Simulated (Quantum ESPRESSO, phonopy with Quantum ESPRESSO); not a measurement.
**LiBr (Fm-3m): phonons against volume**

Wanted: mode Grüneisen parameters of LiBr and a free-energy fit over volumes.

Measurements to reproduce:
- volume expansion coefficient 149.4 1e-6/K and heat capacity C_P per formula unit 48.9 J/mol/K near room temperature (given in “High-Throughput Prediction of Finite-Temperature Properties using the Quasi-Harmonic Approximation”, 2016, arXiv:1603.06924)
- volume expansion coefficient 146.7 1e-6/K near room temperature (given in “Descriptors for thermal expansion in solids”, 2017, arXiv:1701.03966)

Program: Quantum ESPRESSO 7.5. Level of theory: DFT LDA, scalar-relativistic, plane waves, GBRV ultrasoft pseudopotentials. Results are calculated unless marked as measured.

Report form: the programs' logs are mostly left out.

### 1. Starting point

Symmetry: Fm-3m, No. 225, cubic system. The conventional cell has a = 5.501 Å, b = 5.501 Å, c = 5.501 Å, α = 90.00°, β = 90.00°, γ = 90.00°. Nearest to Li lie 6 Br at 2.75 Å. Nearest to Br lie 6 Li at 2.75 Å. Farther neighbours and most contacts between anions are not listed.

### 2. A first coarse run

A cheap single point shows whether the cell is a metal or an insulator and how far it is from rest; that sets the k-mesh and the occupations of what follows.

File probe.in:

```
 &control
    calculation='scf',
    prefix='x',
    outdir='./tmp',
    pseudo_dir='./pseudo',
    tprnfor=.true.,
    tstress=.true.,
    verbosity='high',
 /
 &system
    ibrav=0,
    nat=2,
    ntyp=2,
    ecutwfc=34.0,
    ecutrho=204.0,
    occupations='smearing',
    smearing='gaussian',
    degauss=0.01,
 /
 &electrons
    conv_thr=1.0d-07,
    mixing_beta=0.7,
    electron_maxstep=100,
 /
ATOMIC_SPECIES
 Li      6.9400  Li.upf
 Br     79.9040  Br.upf
CELL_PARAMETERS angstrom
     0.000000000    2.750650000    2.750650000
     2.750650000    0.000000000    2.750650000
     2.750650000    2.750650000    0.000000000
ATOMIC_POSITIONS crystal
 Li     0.000000000   0.000000000   0.000000000
 Br     0.500000000   0.500000000   0.500000000
K_POINTS automatic
 6 6 6 0 0 0
```

The run is started by

```
> OMP_NUM_THREADS=1 mpirun -n 8 pw.x -nk 8 -in probe.in > probe.out
```

Run time: 1.3 s. Hardware: 8 MPI ranks of Arm Neoverse V1, shared host.

Numbers from this step:

```yaml
volume_per_atom: 20.81 Å³
pressure: -2.862 GPa
gap_on_the_k_mesh: 4.642 eV
```

The start is under -2.9 GPa at this level and looks like an insulator or semiconductor on this mesh.

### 3. Finding the static equilibrium

The vibrations must be taken about the equilibrium of this functional, not about the starting cell, so the structure is relaxed.

File relax.in:

```
 &control
    calculation='vc-relax',
    prefix='x',
    outdir='./tmp',
    pseudo_dir='./pseudo',
    tprnfor=.true.,
    tstress=.true.,
    forc_conv_thr=2.0d-05,
    etot_conv_thr=1.0d-07,
    nstep=40,
 /
 &system
    ibrav=0,
    nat=2,
    ntyp=2,
    ecutwfc=34.0,
    ecutrho=204.0,
    occupations='fixed',
    nbnd=7,
 /
 &electrons
    conv_thr=1.0d-11,
    mixing_beta=0.7,
    electron_maxstep=100,
 /
 &ions
 /
 &cell
    press_conv_thr=0.1,
 /
ATOMIC_SPECIES
 Li      6.9400  Li.upf
 Br     79.9040  Br.upf
CELL_PARAMETERS angstrom
     0.000000000    2.750650000    2.750650000
     2.750650000    0.000000000    2.750650000
     2.750650000    2.750650000    0.000000000
ATOMIC_POSITIONS crystal
 Li     0.000000000   0.000000000   0.000000000
 Br     0.500000000   0.500000000   0.500000000
K_POINTS automatic
 8 8 8 0 0 0
```

The run is started by

```
> OMP_NUM_THREADS=1 mpirun -n 8 pw.x -nk 8 -in relax.in > relax.out
```

Run time: 6.8 s. Hardware: 8 MPI ranks.

The steps of the relaxation:

```csv
step,energy less that of the first step (eV),largest force (eV/Å),volume (Å³)
1,0.0000,0.0000,41.62
2,-0.0102,0.0000,41.02
3,-0.0230,0.0000,40.12
4,-0.0360,0.0000,38.80
5,-0.0409,0.0000,37.24
6,-0.0410,0.0000,37.42
7,-0.0410,0.0000,37.41
8,-0.0399,0.0000,37.41
```

```csv
"conventional cell, symmetrised",before,after,change
a (Å),5.501,5.309,-3.5 %
b (Å),5.501,5.309,-3.5 %
c (Å),5.501,5.309,-3.5 %
volume (Å³/atom),20.81,18.71,-10.1 %
```

Final coordinates:

```xyz
2
Lattice="0.0000 2.6546 2.6546 2.6546 0.0000 2.6546 2.6546 2.6546 0.0000" Properties=species:S:1:pos:R:3 pbc="T T T"
Li    0.0000    0.0000    0.0000
Br    2.6546    2.6546    2.6546
```

Numbers from this step:

```
volume per atom   : 18.71 Å³
pressure          : -0.04500 GPa
gap on the k-mesh : 5.149 eV
```

After the last step pw.x solved the final cell once more on a basis chosen for it, which moves the energy without moving the atoms.

### 4. Ground state at this cell

A tight ground state at this cell gives the energy of this member; its pressure is the stress at this cutoff, which can carry an offset from the finite basis.

File scf.in:

```
 &control
    calculation='scf',
    prefix='x',
    outdir='./tmp',
    pseudo_dir='./pseudo',
    tprnfor=.true.,
    tstress=.true.,
 /
 &system
    ibrav=0,
    nat=2,
    ntyp=2,
    ecutwfc=34.0,
    ecutrho=204.0,
    occupations='fixed',
    nbnd=7,
 /
 &electrons
    conv_thr=1.0d-12,
    mixing_beta=0.7,
    electron_maxstep=100,
 /
ATOMIC_SPECIES
 Li      6.9400  Li.upf
 Br     79.9040  Br.upf
CELL_PARAMETERS angstrom
     0.000000000    2.654570821    2.654570821
     2.654570821    0.000000000    2.654570821
     2.654570821    2.654570821    0.000000000
ATOMIC_POSITIONS crystal
 Li     0.000000000   0.000000000   0.000000000
 Br     0.500000000   0.500000000   0.500000000
K_POINTS automatic
 8 8 8 0 0 0
```

The run is started by

```
> OMP_NUM_THREADS=1 mpirun -n 8 pw.x -nk 8 -in scf.in > scf.out
```

The job ended after 1.8 s (8 MPI ranks; 14 s of CPU time).

On a basis chosen for the relaxed cell the pressure is -0.045 GPa, small enough for phonons.

### 5. Zone-centre response

In a polar crystal the Born charges and ε∞ give the long-range dipole term that a finite supercell misses. They are those of this k-mesh and were not tested on a denser one; where the gap is small they converge slowly, and the LO modes with them.

File ph.in:

```
phonons
 &inputph
    prefix='x',
    outdir='./tmp',
    fildyn='x.dyn',
    tr2_ph=1.0d-18,
    epsil=.true.,
 /
0.000000000 0.000000000 0.000000000
```

scf.in is that of step 4.

The run is started by

```
> OMP_NUM_THREADS=1 mpirun -n 8 ph.x -nk 8 -in ph.in > ph.out
```

It took 17 s on 8 MPI ranks; 2.2 min of CPU time.

This step gave:

| Property | Result |
| --- | --- |
| Γ frequencies | -10.43, -10.43, -10.43, 195.0, 195.0, 195.0 cm⁻¹ (negative: imaginary) |
| Γ symmetry | T_1u G_15 G_4- I, T_1u G_15 G_4- I, T_1u G_15 G_4- I, T_1u G_15 G_4- I, T_1u G_15 G_4- I, T_1u G_15 G_4- I |

ε∞:

```
3.70 0.00 0.00
0.00 3.70 0.00
0.00 0.00 3.70
```

Born charge (rows field, columns displacement), before the sum rule (e), principal values of the symmetric part by kind of site:

```csv
atom,atoms with these values,low,middle,high,mean
Li1,1,1.24,1.24,1.24,1.24
Br2,1,-1.21,-1.21,-1.21,-1.21
```

In full for Li1:

```
1.24 0.00 0.00
0.00 1.24 0.00
0.00 0.00 1.24
```

The Born charges sum to zero within 0.030 e; the rest is removed before use. Acoustic frequencies in this log differ from zero by the error of the sum rule, which ph.x does not impose.

### 6. Forces on a displaced cell

One atom (for the harmonic constants) or a pair of atoms (for the cubic ones) is moved by a few hundredths of an ångström; the forces on all atoms give a column of force constants. The threshold is tight because the forces are small.

System of this step: LiBr. The cell holds 54 atoms: 27 Li and 27 Br. Its edges and angles: a = 11.262 Å, b = 11.262 Å, c = 11.262 Å, α = 60.0°, β = 60.0°, γ = 60.0°. It derives from LiBr, repeated 3×3×3.

File disp-00001.in:

```
 &control
    calculation='scf',
    prefix='x',
    outdir='./tmp',
    pseudo_dir='./pseudo',
    tprnfor=.true.,
    disk_io='none',
 /
 &system
    ibrav=0,
    nat=54,
    ntyp=2,
    ecutwfc=34.0,
    ecutrho=204.0,
    occupations='fixed',
    nbnd=137,
 /
 &electrons
    conv_thr=1.0d-11,
    mixing_beta=0.7,
    electron_maxstep=100,
 /
ATOMIC_SPECIES
 Li      6.9400  Li.upf
 Br     79.9040  Br.upf
CELL_PARAMETERS angstrom
     0.000000000    7.963712463    7.963712463
     7.963712463    0.000000000    7.963712463
     7.963712463    7.963712463    0.000000000
ATOMIC_POSITIONS crystal
 Li     0.001775822   0.000000000   0.000000000
 Li     0.333333333   0.000000000   0.000000000
 Li     0.666666667   0.000000000   0.000000000
 Li     0.000000000   0.333333333   0.000000000
 Li     0.333333333   0.333333333   0.000000000
 Li     0.666666667   0.333333333   0.000000000
 Li     0.000000000   0.666666667   0.000000000
 Li     0.333333333   0.666666667   0.000000000
[... 42 atom lines left out ...]
 Br     0.833333333   0.500000000   0.833333333
 Br     0.166666667   0.833333333   0.833333333
 Br     0.500000000   0.833333333   0.833333333
 Br     0.833333333   0.833333333   0.833333333
K_POINTS automatic
 2 2 2 0 0 0
```

The run is started by

```
> OMP_NUM_THREADS=1 mpirun -n 4 pw.x -nk 4 -in disp-00001.in > disp-00001.out
```

The job ended after 8.3 min (4 MPI ranks).

At this level the gap is 5.15 eV on the k-mesh of the self-consistent run, which can miss the band edges.

### 7. A displaced supercell

disp-00002.in, as its differences from disp-00001.in of step 6:

```diff
@@ -30,3 +30,3 @@
 ATOMIC_POSITIONS crystal
- Li     0.001775822   0.000000000   0.000000000
+ Li     0.000000000   0.000000000   0.000000000
  Li     0.333333333   0.000000000   0.000000000
@@ -57,3 +57,3 @@
  Li     0.666666667   0.666666667   0.666666667
- Br     0.166666667   0.166666667   0.166666667
+ Br     0.168442489   0.166666667   0.166666667
  Br     0.500000000   0.166666667   0.166666667
```

The run is started by

```
> OMP_NUM_THREADS=1 mpirun -n 4 pw.x -nk 4 -in disp-00002.in > disp-00002.out
```

Wall time 10 min (4 MPI ranks); 41 min of CPU time.

### 8. Lattice dynamics at this volume, V/V0 1

This step: DFT LDA, scalar-relativistic, plane waves, GBRV ultrasoft pseudopotentials (phonopy with Quantum ESPRESSO 4.10.0 / 7.5).

The job ended after 10 min (8 threads).

Numbers from this step:

- point group: m-3m
- highest frequency: 374.2 cm⁻¹
- Debye temperature from the second moment: 347 K
- lowest frequency on the path: 0 cm⁻¹
- zero-point energy: 0.06172 eV/cell
- Γ frequencies: 0, 0, 0, 197.3, 197.3, 197.3 cm⁻¹ (negative: imaginary)

Phonopy, LO-TO term from ph.x's tensors. Phonon branches along the path, in cm⁻¹:

```csv
point,branch 1,branch 2,branch 3,branch 4,branch 5,branch 6
Γ,0,0,0,197,197,351
halfway,58,58,105,211,211,304
X,81,81,108,188,192,192
halfway,83,91,110,194,197,210
U,85,108,108,206,208,250
jump to K,85,108,108,206,208,250
halfway,65,67,106,197,224,344
Γ,0,0,0,197,197,351
halfway,55,55,95,203,203,361
L,78,78,132,221,221,374
halfway,84,95,124,216,216,315
W,99,103,103,211,211,246
halfway,90,93,110,198,202,220
X,81,81,108,188,192,192
```

Harmonic. Thermo, by row:

```csv
T (K),F_vib (meV/atom),S (J/mol-atom/K),C_V (J/mol-atom/K)
0,30.86,0,0
50,30.19,4.256,8.139
100,25.82,12.57,15.95
150,17.35,19.87,19.82
200,5.45,25.86,21.74
250,-9.27,30.83,22.78
300,-26.37,35.05,23.39
350,-45.5,38.68,23.78
400,-66.39,41.88,24.04
450,-88.84,44.72,24.22
500,-112.7,47.28,24.36
550,-137.8,49.6,24.45
600,-164.1,51.74,24.53
650,-191.4,53.7,24.59
700,-219.7,55.53,24.64
750,-248.9,57.23,24.68
800,-279,58.82,24.71
850,-309.9,60.32,24.73
900,-341.5,61.73,24.76
950,-373.8,63.07,24.77
1000,-406.9,64.34,24.79
```

The modes has structure finer than the step of the table below, so its rows give means over 10 cm⁻¹, whole bins alone (the curve runs from -10 to 395 cm⁻¹). Peaks (cm⁻¹: height): Br 81.7: 0.0725, 117.4: 0.0528; Li 211.7: 0.0834, 346.8: 0.0140.

Phonopy on the run's constants, 19x19x19 mesh, Gaussian sigma 2.9 cm⁻¹. Table of modes by wavenumber; means over each step; values in 1/cm⁻¹/cell:

```csv
wavenumber (cm⁻¹),Br,Li
0,4.0e-5,0
10,3.2e-4,2.7e-5
20,0.00122,9.9e-5
30,0.00267,2.0e-4
40,0.00513,3.4e-4
50,0.00866,5.0e-4
60,0.0152,7.1e-4
70,0.0299,9.9e-4
80,0.0631,0.00173
90,0.0488,0.00146
100,0.0293,0.00102
110,0.0293,0.00153
120,0.0451,0.00110
130,0.0113,1.1e-4
140,2.6e-4,3.0e-7
150,0,0
160,0,0
170,0,0
180,1.1e-5,6.6e-5
190,7.0e-4,0.00751
200,0.00264,0.0492
210,0.00312,0.0790
220,0.00179,0.0537
230,3.4e-4,0.00892
240,7.4e-5,0.00396
250,5.3e-5,0.00480
260,4.5e-5,0.00496
270,4.4e-5,0.00610
280,3.6e-5,0.00554
290,3.3e-5,0.00628
300,3.5e-5,0.00592
310,5.2e-5,0.00784
320,6.5e-5,0.00680
330,1.0e-4,0.00914
340,1.9e-4,0.00930
350,3.5e-4,0.0117
360,1.3e-4,0.00691
370,1.7e-5,0.00246
380,0,1.3e-4
390,0,0
```

No LO-TO term. The modes at Γ (shares of kinetic energy by element, %):

```csv
mode,frequency (cm⁻¹),symmetry,Li %,Br %
1,0.0,T1u,8,92
2,0.0,T1u,8,92
3,0.0,T1u,8,92
4,197.3,T1u,92,8
5,197.3,T1u,92,8
6,197.3,T1u,92,8
```

Displacements in mode 4 (197.3 cm⁻¹), the largest set to 1:
```
Li1 -0.09  1.00 -0.23
Br2  0.01 -0.09  0.02
```

No mode is imaginary beyond numerical noise along the path.

The time given is that of the 2 pw.x runs on displaced cells behind this step.

The supercell is 9.2 Å across at its narrowest and was not tested against a larger one: only its own wavevectors are exact, and acoustic branches between them, with the entropy at low temperature, can be off.

### 9. Self-consistent run, V/V0 1.02

This step: DFT LDA, scalar-relativistic, plane waves, GBRV ultrasoft pseudopotentials (Quantum ESPRESSO 7.5).

System of this step: LiBr. Symmetry: Fm-3m, No. 225, cubic system. Conventional cell: a = 5.344 Å, b = 5.344 Å, c = 5.344 Å, α = 90.00°, β = 90.00°, γ = 90.00°. Li has 6 Br at 2.67 Å nearest. Nearest to Br lie 6 Li at 2.67 Å. Farther neighbours and most contacts between anions are not listed.

Edit scf.in of step 5 so:

```diff
@@ -26,5 +26,5 @@
 CELL_PARAMETERS angstrom
-     0.000000000    2.654570821    2.654570821
-     2.654570821    0.000000000    2.654570821
-     2.654570821    2.654570821    0.000000000
+     0.000000000    2.672151273    2.672151273
+     2.672151273    0.000000000    2.672151273
+     2.672151273    2.672151273    0.000000000
 ATOMIC_POSITIONS crystal
```

The run is started by

```
> OMP_NUM_THREADS=1 mpirun -n 8 pw.x -nk 8 -in scf.in > scf.out
```

Elapsed: 1.9 s, on 8 MPI ranks.

At this level the gap is 5.05 eV on the k-mesh of the self-consistent run, which can miss the band edges.

### 10. Zone-centre response

ph.in is that of step 5.

scf.in is that of step 9.

The run is started by

```
> OMP_NUM_THREADS=1 mpirun -n 8 ph.x -nk 8 -in ph.in > ph.out
```

Wall time 17 s (8 MPI ranks); 2.3 min of CPU time.

ε∞:

```
3.66 0.00 0.00
0.00 3.66 0.00
0.00 0.00 3.66
```

The Born charges sum to zero within 0.031 e; the rest is removed before use. Acoustic frequencies in this log differ from zero by the error of the sum rule, which ph.x does not impose.

### 11. A displaced supercell

System of this step: LiBr. The cell holds 54 atoms: 27 Li and 27 Br. Cell: a = 11.337 Å, b = 11.337 Å, c = 11.337 Å, α = 60.0°, β = 60.0°, γ = 60.0°. It derives from LiBr, repeated 3×3×3.

Edit disp-00001.in of step 6 so:

```diff
@@ -26,7 +26,7 @@
 CELL_PARAMETERS angstrom
-     0.000000000    7.963712463    7.963712463
-     7.963712463    0.000000000    7.963712463
-     7.963712463    7.963712463    0.000000000
+     0.000000000    8.016453818    8.016453818
+     8.016453818    0.000000000    8.016453818
+     8.016453818    8.016453818    0.000000000
 ATOMIC_POSITIONS crystal
- Li     0.001775822   0.000000000   0.000000000
+ Li     0.001764139   0.000000000   0.000000000
  Li     0.333333333   0.000000000   0.000000000
```

The run is started by

```
> OMP_NUM_THREADS=1 mpirun -n 4 pw.x -nk 4 -in disp-00001.in > disp-00001.out
```

The job ended after 8.3 min (4 MPI ranks).

### 12. Phonons, V/V0 1.02

This step: DFT LDA, scalar-relativistic, plane waves, GBRV ultrasoft pseudopotentials (phonopy with Quantum ESPRESSO 4.10.0 / 7.5).

Run time: 12 min. Hardware: 8 threads; 80 min of CPU time.

Phonopy, LO-TO term from ph.x's tensors. Phonon branches along the path, in cm⁻¹:

```csv
point,branch 1,branch 2,branch 3,branch 4,branch 5,branch 6
Γ,0,0,0,185,185,344
halfway,57,57,101,200,200,297
X,81,81,108,174,180,180
halfway,82,90,109,180,185,198
U,83,106,107,196,196,241
jump to K,83,106,107,196,196,241
halfway,62,66,103,187,214,337
Γ,0,0,0,185,185,344
halfway,53,53,92,193,193,355
L,75,75,128,212,212,368
halfway,80,92,121,206,206,307
W,96,102,102,199,199,237
halfway,89,90,109,185,190,210
X,81,81,108,174,180,180
```

No mode is imaginary beyond numerical noise along the path. The highest zone-centre mode (no LO–TO term) moved by -6.1 % for a volume change of +2.0 %.

The time given is that of the 2 pw.x runs on displaced cells behind this step.

### 13. Self-consistent run, V/V0 0.98

This step: DFT LDA, scalar-relativistic, plane waves, GBRV ultrasoft pseudopotentials (Quantum ESPRESSO 7.5).

System of this step: LiBr. It takes space group Fm-3m (No. 225, cubic). The conventional cell has a = 5.274 Å, b = 5.274 Å, c = 5.274 Å, α = 90.00°, β = 90.00°, γ = 90.00°. Li has 6 Br at 2.64 Å nearest. Nearest to Br lie 6 Li at 2.64 Å. Farther neighbours and most contacts between anions are not listed.

Edit scf.in of step 10 so:

```diff
@@ -26,5 +26,5 @@
 CELL_PARAMETERS angstrom
-     0.000000000    2.672151273    2.672151273
-     2.672151273    0.000000000    2.672151273
-     2.672151273    2.672151273    0.000000000
+     0.000000000    2.636754373    2.636754373
+     2.636754373    0.000000000    2.636754373
+     2.636754373    2.636754373    0.000000000
 ATOMIC_POSITIONS crystal
```

The run is started by

```
> OMP_NUM_THREADS=1 mpirun -n 8 pw.x -nk 8 -in scf.in > scf.out
```

The job ended after 1.8 s (8 MPI ranks; 13 s of CPU time).

The run ends at a pressure of 0.66 GPa.

### 14. Born charges and dielectric tensor

ph.in is that of step 10.

scf.in is that of step 13.

The run is started by

```
> OMP_NUM_THREADS=1 mpirun -n 8 ph.x -nk 8 -in ph.in > ph.out
```

Run time: 18 s. Hardware: 8 MPI ranks.

ε∞:

```
3.74 0.00 0.00
0.00 3.74 0.00
0.00 0.00 3.74
```

The Born charges sum to zero within 0.030 e; the rest is removed before use. Acoustic frequencies in this log differ from zero by the error of the sum rule, which ph.x does not impose.

### 15. A displaced supercell

System of this step: LiBr. The cell holds 54 atoms: 27 Li and 27 Br. Its edges and angles: a = 11.187 Å, b = 11.187 Å, c = 11.187 Å, α = 60.0°, β = 60.0°, γ = 60.0°. It derives from LiBr, repeated 3×3×3.

Edit disp-00001.in of step 11 so:

```diff
@@ -26,7 +26,7 @@
 CELL_PARAMETERS angstrom
-     0.000000000    8.016453818    8.016453818
-     8.016453818    0.000000000    8.016453818
-     8.016453818    8.016453818    0.000000000
+     0.000000000    7.910263118    7.910263118
+     7.910263118    0.000000000    7.910263118
+     7.910263118    7.910263118    0.000000000
 ATOMIC_POSITIONS crystal
- Li     0.001764139   0.000000000   0.000000000
+ Li     0.001787821   0.000000000   0.000000000
  Li     0.333333333   0.000000000   0.000000000
```

The run is started by

```
> OMP_NUM_THREADS=1 mpirun -n 4 pw.x -nk 4 -in disp-00001.in > disp-00001.out
```

Run time: 8.4 min. Hardware: 4 MPI ranks; 34 min of CPU time.

### 16. Lattice dynamics at this volume, V/V0 0.98

This step: DFT LDA, scalar-relativistic, plane waves, GBRV ultrasoft pseudopotentials (phonopy with Quantum ESPRESSO 4.10.0 / 7.5).

It took 11 min on 8 threads.

Phonopy, LO-TO term from ph.x's tensors. Phonon branches along the path, in cm⁻¹:

```csv
point,branch 1,branch 2,branch 3,branch 4,branch 5,branch 6
Γ,0,0,0,210,210,358
halfway,58,58,109,223,223,311
X,82,82,109,202,205,205
halfway,84,93,110,208,209,221
U,88,110,111,218,221,260
jump to K,88,110,111,218,221,260
halfway,68,69,110,208,236,351
Γ,0,0,0,210,210,358
halfway,58,58,98,215,215,369
L,82,82,136,231,231,381
halfway,87,98,127,226,227,323
W,103,104,104,223,223,255
halfway,90,95,110,212,215,230
X,82,82,109,202,205,205
```

No mode is imaginary beyond numerical noise along the path. The highest zone-centre mode (no LO–TO term) moved by +6.2 % for a volume change of -2.0 %.

The time given is that of the 2 pw.x runs on displaced cells behind this step.

### 17. Ground state at this cell, V/V0 1.04

This step: DFT LDA, scalar-relativistic, plane waves, GBRV ultrasoft pseudopotentials (Quantum ESPRESSO 7.5).

System of this step: LiBr. Symmetry: Fm-3m, No. 225, cubic system. The conventional cell has a = 5.379 Å, b = 5.379 Å, c = 5.379 Å, α = 90.00°, β = 90.00°, γ = 90.00°. Li has 6 Br at 2.69 Å nearest. Nearest to Br lie 6 Li at 2.69 Å. Farther neighbours and most contacts between anions are not listed.

Edit scf.in of step 14 so:

```diff
@@ -26,5 +26,5 @@
 CELL_PARAMETERS angstrom
-     0.000000000    2.636754373    2.636754373
-     2.636754373    0.000000000    2.636754373
-     2.636754373    2.636754373    0.000000000
+     0.000000000    2.689503390    2.689503390
+     2.689503390    0.000000000    2.689503390
+     2.689503390    2.689503390    0.000000000
 ATOMIC_POSITIONS crystal
```

The run is started by

```
> OMP_NUM_THREADS=1 mpirun -n 8 pw.x -nk 8 -in scf.in > scf.out
```

Run time: 2.2 s. Hardware: 8 MPI ranks; 17 s of CPU time.

The run ends at a pressure of -1.25 GPa.

[end of part 1 of 2]

[Logs are printed without paths, hosts, clocks, repeated set-up lines and the standing remarks that a program may print on its own settings, such as how far it seeks lower states.]

[Hosts, paths, dates, database ids (printed as entryN), source tags and the programs' standing remarks are cut or masked in the printed files.]

[A step with changed settings may run another functional than the one named; its input shows which.]

[Of the runs on displaced cells, only some may be shown.]
